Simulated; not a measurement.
# The substitutional impurity Br_F in YF3 (Pnma) at charge −1

One charge state (−1) of a substitutional impurity in YF3 (Pnma), run in a cell of 64 host atoms with 1 F taken out and 1 Br put in.

Main program and level: unnamed code; plane-wave PAW DFT, PBEsol; relaxation and single points of a defect supercell at fixed charge in a uniform background.

## (1) Set-up

The cell holds 64 atoms: 16 Y, 47 F and 1 Br. Its edges and angles: a = 9.320 Å, b = 9.320 Å, c = 8.738 Å, α = 90.0°, β = 90.0°, γ = 85.6°. It derives from YF3 (space group Pnma). Nearest the centre at fractional (0.614, 0.449, 0.689): Br58 at 0.00 Å, Y36 at 2.28 Å, Y40 at 2.28 Å, Y37 at 2.30 Å, F47 at 2.50 Å, F42 at 2.56 Å, F22 at 2.57 Å, F28 at 2.58 Å. The cell carries charge −1.

Structure file:

```xyz
64
Lattice="6.3310 6.8394 0.0000 -6.3310 6.8394 0.0000 0.0000 0.0000 8.7381" Properties=species:S:1:pos:R:3 pbc="T T T"
Y    -2.3368    5.1295    4.1010
Y     3.9943    5.1295    4.1010
Y    -0.8287    1.7098    1.9165
Y    -0.8287    8.5492    1.9165
Y     0.8287    5.1295    2.4525
Y     0.8287   11.9689    2.4525
Y    -3.9943    8.5492    0.2680
Y     2.3368    8.5492    0.2680
F     1.0450    2.9878    1.6515
F     1.0450    9.8272    1.6515
F     2.1205    3.8515    3.8360
F     2.1205   10.6909    3.8360
F    -2.1205    7.2712    0.5330
F     4.2105    7.2712    0.5330
F    -1.0450    6.4075    2.7175
F     5.2860    6.4075    2.7175
F    -3.0192    8.5492    2.5753
F     3.3118    8.5492    2.5753
F    -0.1463    5.1295    0.3908
F    -0.1463   11.9689    0.3908
F     0.1463    1.7098    3.9782
F     0.1463    8.5492    3.9782
F    -3.3118    5.1295    1.7937
F     3.0192    5.1295    1.7937
F    -5.2860    7.2712    1.6515
F     1.0450    7.2712    1.6515
F    -4.2105    6.4075    3.8360
F     2.1205    6.4075    3.8360
F    -2.1205    2.9878    0.5330
F    -2.1205    9.8272    0.5330
F    -1.0450    3.8515    2.7175
F    -1.0450   10.6909    2.7175
Y    -2.3368    5.1295    8.4700
Y     3.9943    5.1295    8.4700
Y    -0.8287    1.7098    6.2855
Y    -0.8287    8.5492    6.2855
Y     0.8287    5.1295    6.8216
Y     0.8287   11.9689    6.8216
Y    -3.9943    8.5492    4.6370
Y     2.3368    8.5492    4.6370
F     1.0450    2.9878    6.0206
F     1.0450    9.8272    6.0206
F     2.1205    3.8515    8.2051
F     2.1205   10.6909    8.2051
F    -2.1205    7.2712    4.9020
F     4.2105    7.2712    4.9020
F    -1.0450    6.4075    7.0865
F     5.2860    6.4075    7.0865
F    -3.0192    8.5492    6.9444
F     3.3118    8.5492    6.9444
F    -0.1463    5.1295    4.7598
F    -0.1463   11.9689    4.7598
F     0.1463    1.7098    8.3472
F     0.1463    8.5492    8.3472
F    -3.3118    5.1295    6.1627
F     3.0192    5.1295    6.1627
F    -5.2860    7.2712    6.0206
Br    1.0450    7.2712    6.0206
F    -4.2105    6.4075    8.2051
F     2.1205    6.4075    8.2051
F    -2.1205    2.9878    4.9020
F    -2.1205    9.8272    4.9020
F    -1.0450    3.8515    7.0865
F    -1.0450   10.6909    7.0865
```

Known beforehand: the electronic dielectric constant, (2.82, 2.74, 2.68), and the static one, (10.04, 9.91, 15.72), from a response run on this crystal (DFPT, PBEsol) at that run's own cell.

The cell's shortest repeat is 8.7 Å.

The total moment is held at 1 μB.

## (2) Relaxation, PBEsol

Each atom starts 0.05 Å or so off its site in a random direction. Forces are taken at one point at (¼, ¼, ¼). The cell holds 1 electron more than the neutral one, with a uniform background that keeps it neutral on the whole. The electron count is odd, so at least one spin is unpaired; this run locks the moment at 1 μB.

Contents of qm1_M1.relax/input.yaml:

```yaml
crystal:
  lattice:
    - [6.33103595, 6.83936158, 0.0]
    - [-6.33103595, 6.83936158, 0.0]
    - [0.0, 0.0, 4.36903083]
  atoms:
    - { symbol: "Y", position: [0.19045052, 0.55954948, 0.93865484] }
    - { symbol: "Y", position: [0.69045052, 0.05954948, 0.93865484] }
    - { symbol: "Y", position: [0.05954948, 0.19045052, 0.43865484] }
    - { symbol: "Y", position: [0.55954948, 0.69045052, 0.43865484] }
    - { symbol: "Y", position: [0.44045052, 0.30954948, 0.56134516] }
    - { symbol: "Y", position: [0.94045052, 0.80954948, 0.56134516] }
    - { symbol: "Y", position: [0.30954948, 0.94045052, 0.06134516] }
    - { symbol: "Y", position: [0.80954948, 0.44045052, 0.06134516] }
    - { symbol: F, position: [0.30095837, 0.13589913, 0.3780092] }
    - { symbol: F, position: [0.80095837, 0.63589913, 0.3780092] }
    - { symbol: F, position: [0.44904163, 0.11410087, 0.8780092] }
    - { symbol: F, position: [0.94904163, 0.61410087, 0.8780092] }
    - { symbol: F, position: [0.36410087, 0.69904163, 0.1219908] }
    - { symbol: F, position: [0.86410087, 0.19904163, 0.1219908] }
    - { symbol: F, position: [0.38589913, 0.55095837, 0.6219908] }
    - { symbol: F, position: [0.88589913, 0.05095837, 0.6219908] }
    - { symbol: F, position: [0.38655222, 0.86344778, 0.58945129] }
    - { symbol: F, position: [0.88655222, 0.36344778, 0.58945129] }
    - { symbol: F, position: [0.36344778, 0.38655222, 0.08945129] }
    - { symbol: F, position: [0.86344778, 0.88655222, 0.08945129] }
    - { symbol: F, position: [0.13655222, 0.11344778, 0.91054871] }
    - { symbol: F, position: [0.63655222, 0.61344778, 0.91054871] }
    - { symbol: F, position: [0.11344778, 0.63655222, 0.41054871] }
    - { symbol: F, position: [0.61344778, 0.13655222, 0.41054871] }
    - { symbol: F, position: [0.11410087, 0.94904163, 0.3780092] }
    - { symbol: F, position: [0.61410087, 0.44904163, 0.3780092] }
    - { symbol: F, position: [0.13589913, 0.80095837, 0.8780092] }
    - { symbol: F, position: [0.63589913, 0.30095837, 0.8780092] }
    - { symbol: F, position: [0.05095837, 0.38589913, 0.1219908] }
    - { symbol: F, position: [0.55095837, 0.88589913, 0.1219908] }
    - { symbol: F, position: [0.19904163, 0.36410087, 0.6219908] }
    - { symbol: F, position: [0.69904163, 0.86410087, 0.6219908] }
  supercell: [1, 1, 2]
  defects: [{ substitution: { at: 57, symbol: Br } }]
total_charge: -1
basis:
  ecutwfc: 420
  xc_grid: 2
hamiltonian:
  xc: pbesol
kpoints:
  mp_grid: { grid: [1, 1, 1], shift: [0.25, 0.25, 0.25] }
magnetization:
  spin_polarized: true
  initial_magnetization: 1
  spin_locking: { lock_magnetization: hard }
scf:
  occupations: { method: fixed }
  max_iter: 80
output:
  forces: true
  charged_corrections: { epsilon: [2.82, 2.74, 2.68], static_epsilon: [10.04, 9.91, 15.72] }
relax:
  f_tol: 0.02
  max_steps: 80
  random_displacement: { amplitude: 0.05, seed: 3915 }
checkpoint:
  write: "../qm1_M1.relax.run"
  compress: false
  write_wavefunctions: true
  write_every: 100000
```

Launch:

```sh
dft run input.yaml --threads 4 --pin off --max-ram 7536MiB --backend cpu --events-out ev --progress --plain --runs-dir out
```

Numbers of over 12 decimals in the logs are rounded to 6 here.

The log of the run:

```text
[... repeated set-up lines and file paths are left out, and long positions are rounded to six places ...]
Engine: dft, aarch64-unknown-linux-gnu
Pseudopotentials: kind: paw
Pseudopotential: Y, paw, valence charge 11, recommended cutoff 420 eV (normal), Y.paw
Pseudopotential: F, paw, valence charge 7, recommended cutoff 420 eV (normal), F.paw
Pseudopotential: Br, paw, valence charge 7, recommended cutoff 420 eV (normal), Br.paw
Functional definition: PBEsol
  exchange = pbesol_x
  correlation = pbesol_c
Crystal: 64 atoms, lattice volume = 756.720 Å³
Basis set: ecut = 420 eV, 14795 PW (Γ), exchange–correlation on 128×128×120 points (8 copies of the dense FFT grid, shifted against one another)
Bands: 321, of which v1, the nominal top of the filled ones, is band 257 counted from 1 (256 counted from 0)
Symmetry: 1 space group operations
k-points: 1
Non-local potential: Y, projectors of the file, l = 0: 3, l = 1: 2, l = 2: 2, l = 3: 1
Non-local potential: F, projectors of the file, l = 0: 2, l = 1: 2, l = 2: 1
Non-local potential: Br, projectors of the file, l = 0: 2, l = 1: 2, l = 2: 2
PAW form: soft (Blöchl's): semilocal exchange-correlation on the pseudo side does not see the compensation charge
PAW frozen core: Y, regenerated for the run's functional, and the local potential with it (the file was generated under x = pbe(κ = 0.804, μ = 0.219515), c = pbe(β = 0.066725))
PAW frozen core: F, regenerated for the run's functional, and the local potential with it (the file was generated under x = pbe(κ = 0.804, μ = 0.219515), c = pbe(β = 0.066725))
PAW frozen core: Br, regenerated for the run's functional, and the local potential with it (the file was generated under x = pbe(κ = 0.804, μ = 0.219515), c = pbe(β = 0.066725))
PAW one-centre angular grid: Y, 590 points (default); XC on 64 Gauss nodes
PAW one-centre angular grid: F, 110 points (default); XC on 64 Gauss nodes
PAW one-centre angular grid: Br, 110 points (default); XC on 64 Gauss nodes
Initial density: superposition of atomic densities (chi_scale 0.1, normalization cell, long waves kept (reshape's long-wave potential 0.24 eV rms))
Starting moments: Σ|m| = 1 μB on 64 of 64 sites
Initial wavefunctions: pseudopotential atomic-orbital guess
Functional: x = pbesol(κ = 0.804, μ = 0.123457), c = pbesol(β = 0.046)
SCF iter   1: F=—  HF=-101218.916126 eV  |F-HF|=—  |Δ(HF+E_count)|=         —  Δρ=5.99e-2 (↑5.99e-2 ↓5.73e-2)  dr2=1.03e2  dr2_m=1.04e-1  M=1.000 μB ∫|m|=1.050 μB  β_m=0.30  ethr=3.10e-3  ⟨swp⟩=5.0  Hψ=1958  notcnv=0  defer=122
preconditioner: auto → Resta (q_TF=auto, 2.557 Å⁻¹)  ε∞=4.4  [insulator: Δε(μ)=0.254 eV  Ē_g=16.022 eV  n_scr=218 (ndim 8)  ℏωp=29.6 eV  f_vac=0.000  ε∞_Penn≈4.4]
spin=Collinear: Resta preconditioning applied to the charge; magnetization (m = ρ↑ − ρ↓) channel mixes plain (no charge-response kernel on spin).
SCF iter   2: F=—  HF=-101197.168477 eV  |F-HF|=—  |Δ(HF+E_count)|=    2.17e1  Δρ=2.41e-2 (↑2.41e-2 ↓2.23e-2)  dr2=2.49e1  dr2_m=4.55e-2  M=1.000 μB ∫|m|=1.037 μB  β_m=0.40  ethr=3.10e-3  ⟨swp⟩=3.0  Hψ=1058  notcnv=0  defer=124
SCF iter   3: F=—  HF=-101190.731947 eV  |F-HF|=—  |Δ(HF+E_count)|=    6.44e0  Δρ=9.55e-3 (↑9.55e-3 ↓9.38e-3)  dr2=5.20e0  dr2_m=6.28e-3  M=1.000 μB ∫|m|=1.030 μB  β_m=0.62  ethr=3.10e-3  ⟨swp⟩=3.0  Hψ=1203  notcnv=0  defer=114
SCF iter   4: F=—  HF=-101189.335324 eV  |F-HF|=—  |Δ(HF+E_count)|=    1.40e0  Δρ=9.79e-3 (↑9.79e-3 ↓3.06e-3)  dr2=2.45e0  dr2_m=1.54e-1  M=1.000 μB ∫|m|=1.100 μB  β_m=0.78  ethr=1.01e-3  ⟨swp⟩=3.0  Hψ=1227  notcnv=0  defer=123
SCF iter   5: F=—  HF=-101189.257822 eV  |F-HF|=—  |Δ(HF+E_count)|=   7.75e-2  Δρ=3.64e-3 (↑3.64e-3 ↓1.85e-3)  dr2=3.17e-1  dr2_m=1.93e-2  M=1.000 μB ∫|m|=1.062 μB  β_m=0.75  ethr=4.79e-4  ⟨swp⟩=3.0  Hψ=711  notcnv=0  defer=122
SCF iter   6: F=—  HF=-101189.267677 eV  |F-HF|=—  |Δ(HF+E_count)|=   9.86e-3  Δρ=2.93e-3 (↑2.93e-3 ↓1.35e-3)  dr2=2.21e-1  dr2_m=1.22e-2  M=1.000 μB ∫|m|=1.065 μB  β_m=0.74  ethr=6.18e-5  ⟨swp⟩=4.0  Hψ=913  notcnv=0  defer=125
SCF iter   7: F=—  HF=-101189.260952 eV  |F-HF|=—  |Δ(HF+E_count)|=   6.73e-3  Δρ=2.40e-3 (↑2.40e-3 ↓2.82e-4)  dr2=1.55e-1  dr2_m=9.92e-3  M=1.000 μB ∫|m|=1.066 μB  β_m=0.85  ethr=4.30e-5  ⟨swp⟩=4.0  Hψ=1015  notcnv=0  defer=125
SCF iter   8: F=—  HF=-101189.248429 eV  |F-HF|=—  |Δ(HF+E_count)|=   1.25e-2  Δρ=1.65e-3 (↑1.65e-3 ↓1.24e-4)  dr2=7.21e-2  dr2_m=4.65e-3  M=1.000 μB ∫|m|=1.062 μB  β_m=0.87  ethr=3.02e-5  ⟨swp⟩=3.0  Hψ=616  notcnv=0  defer=125
SCF iter   9: F=—  HF=-101189.242427 eV  |F-HF|=—  |Δ(HF+E_count)|=   6.00e-3  Δρ=1.11e-3 (↑1.11e-3 ↓7.46e-5)  dr2=3.40e-2  dr2_m=2.08e-3  M=1.000 μB ∫|m|=1.060 μB  β_m=0.94  ethr=1.41e-5  ⟨swp⟩=4.0  Hψ=541  notcnv=0  defer=125
SCF iter  10: F=—  HF=-101189.242037 eV  |F-HF|=—  |Δ(HF+E_count)|=   3.91e-4  Δρ=1.83e-3 (↑1.83e-3 ↓1.20e-4)  dr2=8.78e-2  dr2_m=5.76e-3  M=1.000 μB ∫|m|=1.060 μB  β_m=0.97  ethr=6.63e-6  ⟨swp⟩=5.0  Hψ=1136  notcnv=0  defer=125  recentre
SCF iter  11: F=—  HF=-101189.239778 eV  |F-HF|=—  |Δ(HF+E_count)|=   2.26e-3  Δρ=5.85e-4 (↑5.85e-4 ↓1.81e-4)  dr2=8.48e-3  dr2_m=5.38e-4  M=1.000 μB ∫|m|=1.059 μB  β_m=0.74  ethr=6.63e-6  ⟨swp⟩=4.0  Hψ=621  notcnv=0  defer=125
SCF iter  12: F=—  HF=-101189.240677 eV  |F-HF|=—  |Δ(HF+E_count)|=   8.99e-4  Δρ=3.03e-4 (↑3.03e-4 ↓3.24e-5)  dr2=2.38e-3  dr2_m=1.57e-4  M=1.000 μB ∫|m|=1.058 μB  β_m=0.74  ethr=1.65e-6  ⟨swp⟩=2.0  Hψ=730  notcnv=0  defer=125
SCF iter  13: F=—  HF=-101189.240553 eV  |F-HF|=—  |Δ(HF+E_count)|=   1.23e-4  Δρ=9.74e-5 (↑9.74e-5 ↓1.42e-5)  dr2=2.53e-4  dr2_m=1.57e-5  M=1.000 μB ∫|m|=1.059 μB  β_m=0.79  ethr=4.64e-7  ⟨swp⟩=1.5  Hψ=671  notcnv=0  defer=125
SCF iter  14: F=—  HF=-101189.240542 eV  |F-HF|=—  |Δ(HF+E_count)|=   1.19e-5  Δρ=2.24e-5 (↑2.24e-5 ↓4.96e-6)  dr2=1.38e-5  dr2_m=8.58e-7  M=1.000 μB ∫|m|=1.059 μB  β_m=0.81  ethr=4.94e-8  ⟨swp⟩=2.5  Hψ=843  notcnv=0  defer=125
SCF iter  15: F=—  HF=-101189.240541 eV  |F-HF|=—  |Δ(HF+E_count)|=   1.62e-7  Δρ=8.26e-6 (↑8.26e-6 ↓2.88e-6)  dr2=1.20e-6  dr2_m=1.13e-7  M=1.000 μB ∫|m|=1.059 μB  β_m=0.81  ethr=1.95e-9  ⟨swp⟩=3.5  Hψ=1453  notcnv=0
SCF iter  16: F=-101189.240541 eV  HF=-101189.240541 eV  |F-HF|=2.02e-7  |Δ(HF+E_count)|=   1.98e-9  Δρ=3.69e-6 (↑3.69e-6 ↓1.87e-6)  dr2=2.80e-7  dr2_m=1.87e-8  M=1.000 μB ∫|m|=1.059 μB  ethr=2.34e-10  ⟨swp⟩=2.5  Hψ=1162  notcnv=0
SCF 1 converged in 16 iterations: F = -101189.240541 eV  dr2 = 2.80e-7
  greatest PAW one-centre occupation: 0.993 electrons in one spin orbital (limit 2), on the Y atom at site 35 (counted from 0), in its partial waves of l = 0
[...]
relax step   8: F+E_penalty+E_count = -101194.11250553 eV  Δ(F+E_penalty+E_count) = -3.022e-3 eV  max|allowed force component| = 1.256e-1 eV/Å  Δτ_max = 0.1283 Å  (7 SCF iters, dr2 threshold 1.99e-6 eV, accepted)
relax step   9: F+E_penalty+E_count = -101194.12451100 eV  Δ(F+E_penalty+E_count) = -1.201e-2 eV  max|allowed force component| = 3.469e-2 eV/Å  Δτ_max = 0.0539 Å  (7 SCF iters, dr2 threshold 1.47e-6 eV, accepted)
relax step  10: F+E_penalty+E_count = -101194.12561672 eV  Δ(F+E_penalty+E_count) = -1.106e-3 eV  max|allowed force component| = 3.694e-2 eV/Å  Δτ_max = 0.0120 Å  (7 SCF iters, accepted)
relax step  11: F+E_penalty+E_count = -101194.12534052 eV  Δ(F+E_penalty+E_count) = +2.762e-4 eV  max|allowed force component| = 5.760e-2 eV/Å  Δτ_max = 0.0379 Å  (8 SCF iters, rejected (line search))
SCF iter   1: F=—  HF=-101194.126011 eV  |F-HF|=—  |Δ(HF+E_count)|=         —  Δρ=4.66e-4 (↑4.66e-4 ↓4.04e-4)  dr2=3.63e-3  dr2_m=9.45e-5  M=1.000 μB ∫|m|=1.035 μB  β_m=0.30  ethr=5.84e-6  ⟨swp⟩=5.0  Hψ=1355  notcnv=0  defer=125
SCF iter   2: F=—  HF=-101194.125473 eV  |F-HF|=—  |Δ(HF+E_count)|=   5.37e-4  Δρ=3.19e-4 (↑3.19e-4 ↓2.71e-4)  dr2=1.67e-3  dr2_m=4.85e-5  M=1.000 μB ∫|m|=1.035 μB  β_m=0.60  ethr=7.08e-7  ⟨swp⟩=2.0  Hψ=688  notcnv=0  defer=125
SCF iter   3: F=—  HF=-101194.125090 eV  |F-HF|=—  |Δ(HF+E_count)|=   3.84e-4  Δρ=4.57e-5 (↑4.57e-5 ↓3.95e-5)  dr2=4.21e-5  dr2_m=8.28e-7  M=1.000 μB ∫|m|=1.035 μB  β_m=0.67  ethr=3.26e-7  ⟨swp⟩=2.5  Hψ=1017  notcnv=0  defer=117
SCF iter   4: F=—  HF=-101194.126424 eV  |F-HF|=—  |Δ(HF+E_count)|=   1.33e-3  Δρ=2.10e-5 (↑2.10e-5 ↓1.99e-5)  dr2=8.89e-6  dr2_m=5.19e-8  M=1.000 μB ∫|m|=1.035 μB  β_m=0.68  ethr=8.21e-9  ⟨swp⟩=2.5  Hψ=1013  notcnv=0  defer=115
SCF iter   5: F=—  HF=-101194.126423 eV  |F-HF|=—  |Δ(HF+E_count)|=   6.62e-7  Δρ=5.17e-6 (↑5.05e-6 ↓5.17e-6)  dr2=5.14e-7  dr2_m=1.91e-8  M=1.000 μB ∫|m|=1.035 μB  β_m=0.82  ethr=1.73e-9  ⟨swp⟩=2.0  Hψ=1012  notcnv=0  defer=115
iter 6 did not close the SCF: its close was put off for a magnetic moment that had not settled (scf_convergence_deferred on its scf_iter line)
SCF iter   6: F=-101194.126423 eV  HF=-101194.126423 eV  |F-HF|=4.13e-9  |Δ(HF+E_count)|=   2.55e-7  Δρ=1.98e-6 (↑1.98e-6 ↓1.85e-6)  dr2=6.01e-8  dr2_m=2.70e-9  M=1.000 μB ∫|m|=1.035 μB  β_m=0.85  ethr=1.95e-11  ⟨swp⟩=5.0  Hψ=1960  notcnv=0
SCF iter   7: F=-101194.126423 eV  HF=-101194.126423 eV  |F-HF|=1.07e-8  |Δ(HF+E_count)|=   2.38e-8  Δρ=1.06e-6 (↑1.06e-6 ↓1.01e-6)  dr2=1.82e-8  dr2_m=3.39e-10  M=1.000 μB ∫|m|=1.035 μB  ethr=1.17e-11  ⟨swp⟩=1.5  Hψ=1664  notcnv=0
SCF 12 converged in 7 iterations: F = -101194.126423 eV  dr2 = 1.82e-8
relax step  12: F+E_penalty+E_count = -101194.12642343 eV  Δ(F+E_penalty+E_count) = -8.067e-4 eV  max|allowed force component| = 9.901e-3 eV/Å  Δτ_max = 0.0185 Å  (7 SCF iters, accepted)
NSCF: frozen V_eff on 1 k-points
the band table was solved once a step of the walk had ended and its energy, with any forces and stress, was formed, with the checks that follow a solve (2673 applications of the Hamiltonian). They found nothing against the state; [...]
SCF converged after 7 iterations
Stability checked in part: among states of this total moment the steps that led to this state did not find it unstable. No probe was made; neither looks for a lower state of another moment (fixed_total_moment; see scf.lower_state_search)
Magnetization: 1.0000 μB (257.0000 up, 256.0000 down)
Absolute magnetization: 1.0387 μB (∫|ρ↑−ρ↓|, with the PAW one-centre terms)
Spin contamination: 0.0011 ħ² per cell (⟨S²⟩ above its minimum at these occupations)
Per-site moments (μB) at R_I (Å): [(0.00327037, 0.921199), (0.00116358, 0.932557), (0.137921, 0.932050), [... 61 left out ...]
Free energy (F): -101194.126423 eV
Harris-Foulkes:  -101194.126423 eV  (|F-HF|=1.07e-8)
Internal energy: -101194.126423 eV  (E = F + TS)
E sigma→0 (E₀):  -101194.126423 eV
Fermi energy:    12.617666 (↑ 12.617666, ↓ 7.200074) eV
--- Per-component energies (eV) ---
  E_band       = -2393.102438
  E_kinetic    = 14778.603006
  E_local      = -32449.802039  (includes V_loc(G=0)·N_el)
  E_nonlocal   = 4361.086298
  E_hartree    = 11506.050540
  E_xc         = -6754.545550
  E_vxc        = -8107.667141  (∫ρ·V_xc dr)
  E_paw        = -55687.413905  (= ΣΔE_a)
  E_vpaw       = -3987.518481  (= ΣTr[D̂ρ^β])
  E_aug_tail   = 0.096307  (compensation charges beyond the density's cutoff)
  E_ewald      = -36952.668518
  E_core_change = 4.467439  (= ΣΔE_core)
  E_smearing   = -0.000000  (= −TS)
  E_closure    = -0.000000  (closes the sum)
  E_deformation_potential = -17.188623  (in the stress; not in F)
  Σ components = -101194.126423   (vs F -101194.126423, Δ=0.00e0)
--- Forces (eV/Å), atoms counted from 1 ---
  atom   1  Y     -0.00034388    -0.00202591    -0.00196386
  atom   2  Y     -0.00070879    -0.00003899     0.00079384
  [... 19 atoms left out ...]
  atom  22  F     -0.00061296    -0.00091356    -0.00443181
  [... 5 atoms left out ...]
  atom  28  F     -0.00185583    -0.00398050     0.00048462
  [... 7 atoms left out ...]
  atom  36  Y     -0.00446413     0.00521437     0.00438428
  atom  37  Y      0.00110685     0.00123248    -0.00000902
  [... 2 atoms left out ...]
  atom  40  Y     -0.00017857     0.00443874    -0.00857741
  [... 1 atom left out ...]
  atom  42  F     -0.00011415     0.00147487     0.00137819
  [... 4 atoms left out ...]
  atom  47  F      0.00098650    -0.00005162    -0.00027516
  [... 3 atoms left out ...]
  atom  51  F     -0.00025387     0.00068413     0.00354208
  [... 6 atoms left out ...]
  atom  58  Br    -0.00129035    -0.00353408     0.00192860
  [... 1 atom left out ...]
  atom  60  F      0.00014594     0.00083307    -0.00129033
  [... 4 atoms left out ...]
  max |Σ_I F_I| component: 1.09e-5 eV/Å
--- Charged-cell corrections in eV (Makov–Payne, q = -1.000 e, ε = [10.040, 9.910, 15.720]) ---
  F (periodic)     = -101194.126423  (uncorrected; the corrections below are reported, never added to it)
  E_corr1          = +0.187644  (monopole, q²α_M/2ε̄L, of the cell on which ε is isotropic)
  F Makov-Payne    = -101193.938779  (F + E_corr1; no measured alignment; for a localised charge, not one spread in a band: unchecked)
  no potential alignment in this run, which stands beside a crystal: run the host's input off dft write-host-input, and read the two finished runs by dft place-levels (neither reads a slab, a wire or a sheet, whose cell leaves a vacuum)
--- Band table (eV) ---
  k-point 0 ↑: bands = ["-32.8041", "-32.7933", "-32.7795", "-32.7708", [... 313 left out ...] "15.8736", "15.9032", "15.9404", "15.9829"]
  k-point 0 ↓: bands = ["-32.8021", "-32.7917", "-32.7779", "-32.7692", [... 313 left out ...] "15.9124", "15.9180", "15.9690", "16.0101"]
--- Relaxed structure (12 steps of the walk, 11 accepted, 0 SCFs on fresh bases) ---
  F+E_penalty+E_count = -101194.12642343 eV   max|allowed force component| = 9.901e-3 eV/Å
  atoms:
    - { symbol: Y, position: [0.200641, 0.558505, 0.477909] }
    - { symbol: Y, position: [0.689245, 0.062709, 0.469952] }
    [... 19 atoms left out ...]
    - { symbol: F, position: [0.637426, 0.616877, 0.445432] }
    [... 5 atoms left out ...]
    - { symbol: F, position: [0.637123, 0.299990, 0.423462] }
    [... 7 atoms left out ...]
    - { symbol: Y, position: [0.561577, 0.702971, 0.721577] }
    - { symbol: Y, position: [0.421708, 0.296556, 0.799793] }
    [... 2 atoms left out ...]
    - { symbol: Y, position: [0.832123, 0.441102, 0.474177] }
    [... 1 atom left out ...]
    - { symbol: F, position: [0.806797, 0.653891, 0.671483] }
    [... 4 atoms left out ...]
    - { symbol: F, position: [0.386100, 0.549497, 0.814755] }
    [... 3 atoms left out ...]
    - { symbol: F, position: [0.366020, 0.385175, 0.556440] }
    [... 6 atoms left out ...]
    - { symbol: Br, position: [0.655264, 0.422109, 0.711734] }
    [... 1 atom left out ...]
    - { symbol: F, position: [0.618988, 0.285431, 0.971274] }
    [... 4 atoms left out ...]
```

It took 5.2 min on 4 threads of Arm Neoverse V2, shared host; peak memory 2.8 GiB; 20 min of CPU time.

[end of part 1 of 2]

[Logs are printed without paths, hosts, clocks, repeated set-up lines and the standing remarks that a program may print on its own settings, such as how far it seeks lower states.]

[Hosts, paths, dates, database ids (printed as entryN), source tags and the programs' standing remarks are cut or masked in the printed files.]

[A defect's name tells the site on which it was built; relaxed atoms can leave that site.]

[For some hosts the program warned that the k-mesh of the response run may be too coarse for force constants and the static dielectric constant; such warnings are not shown here.]
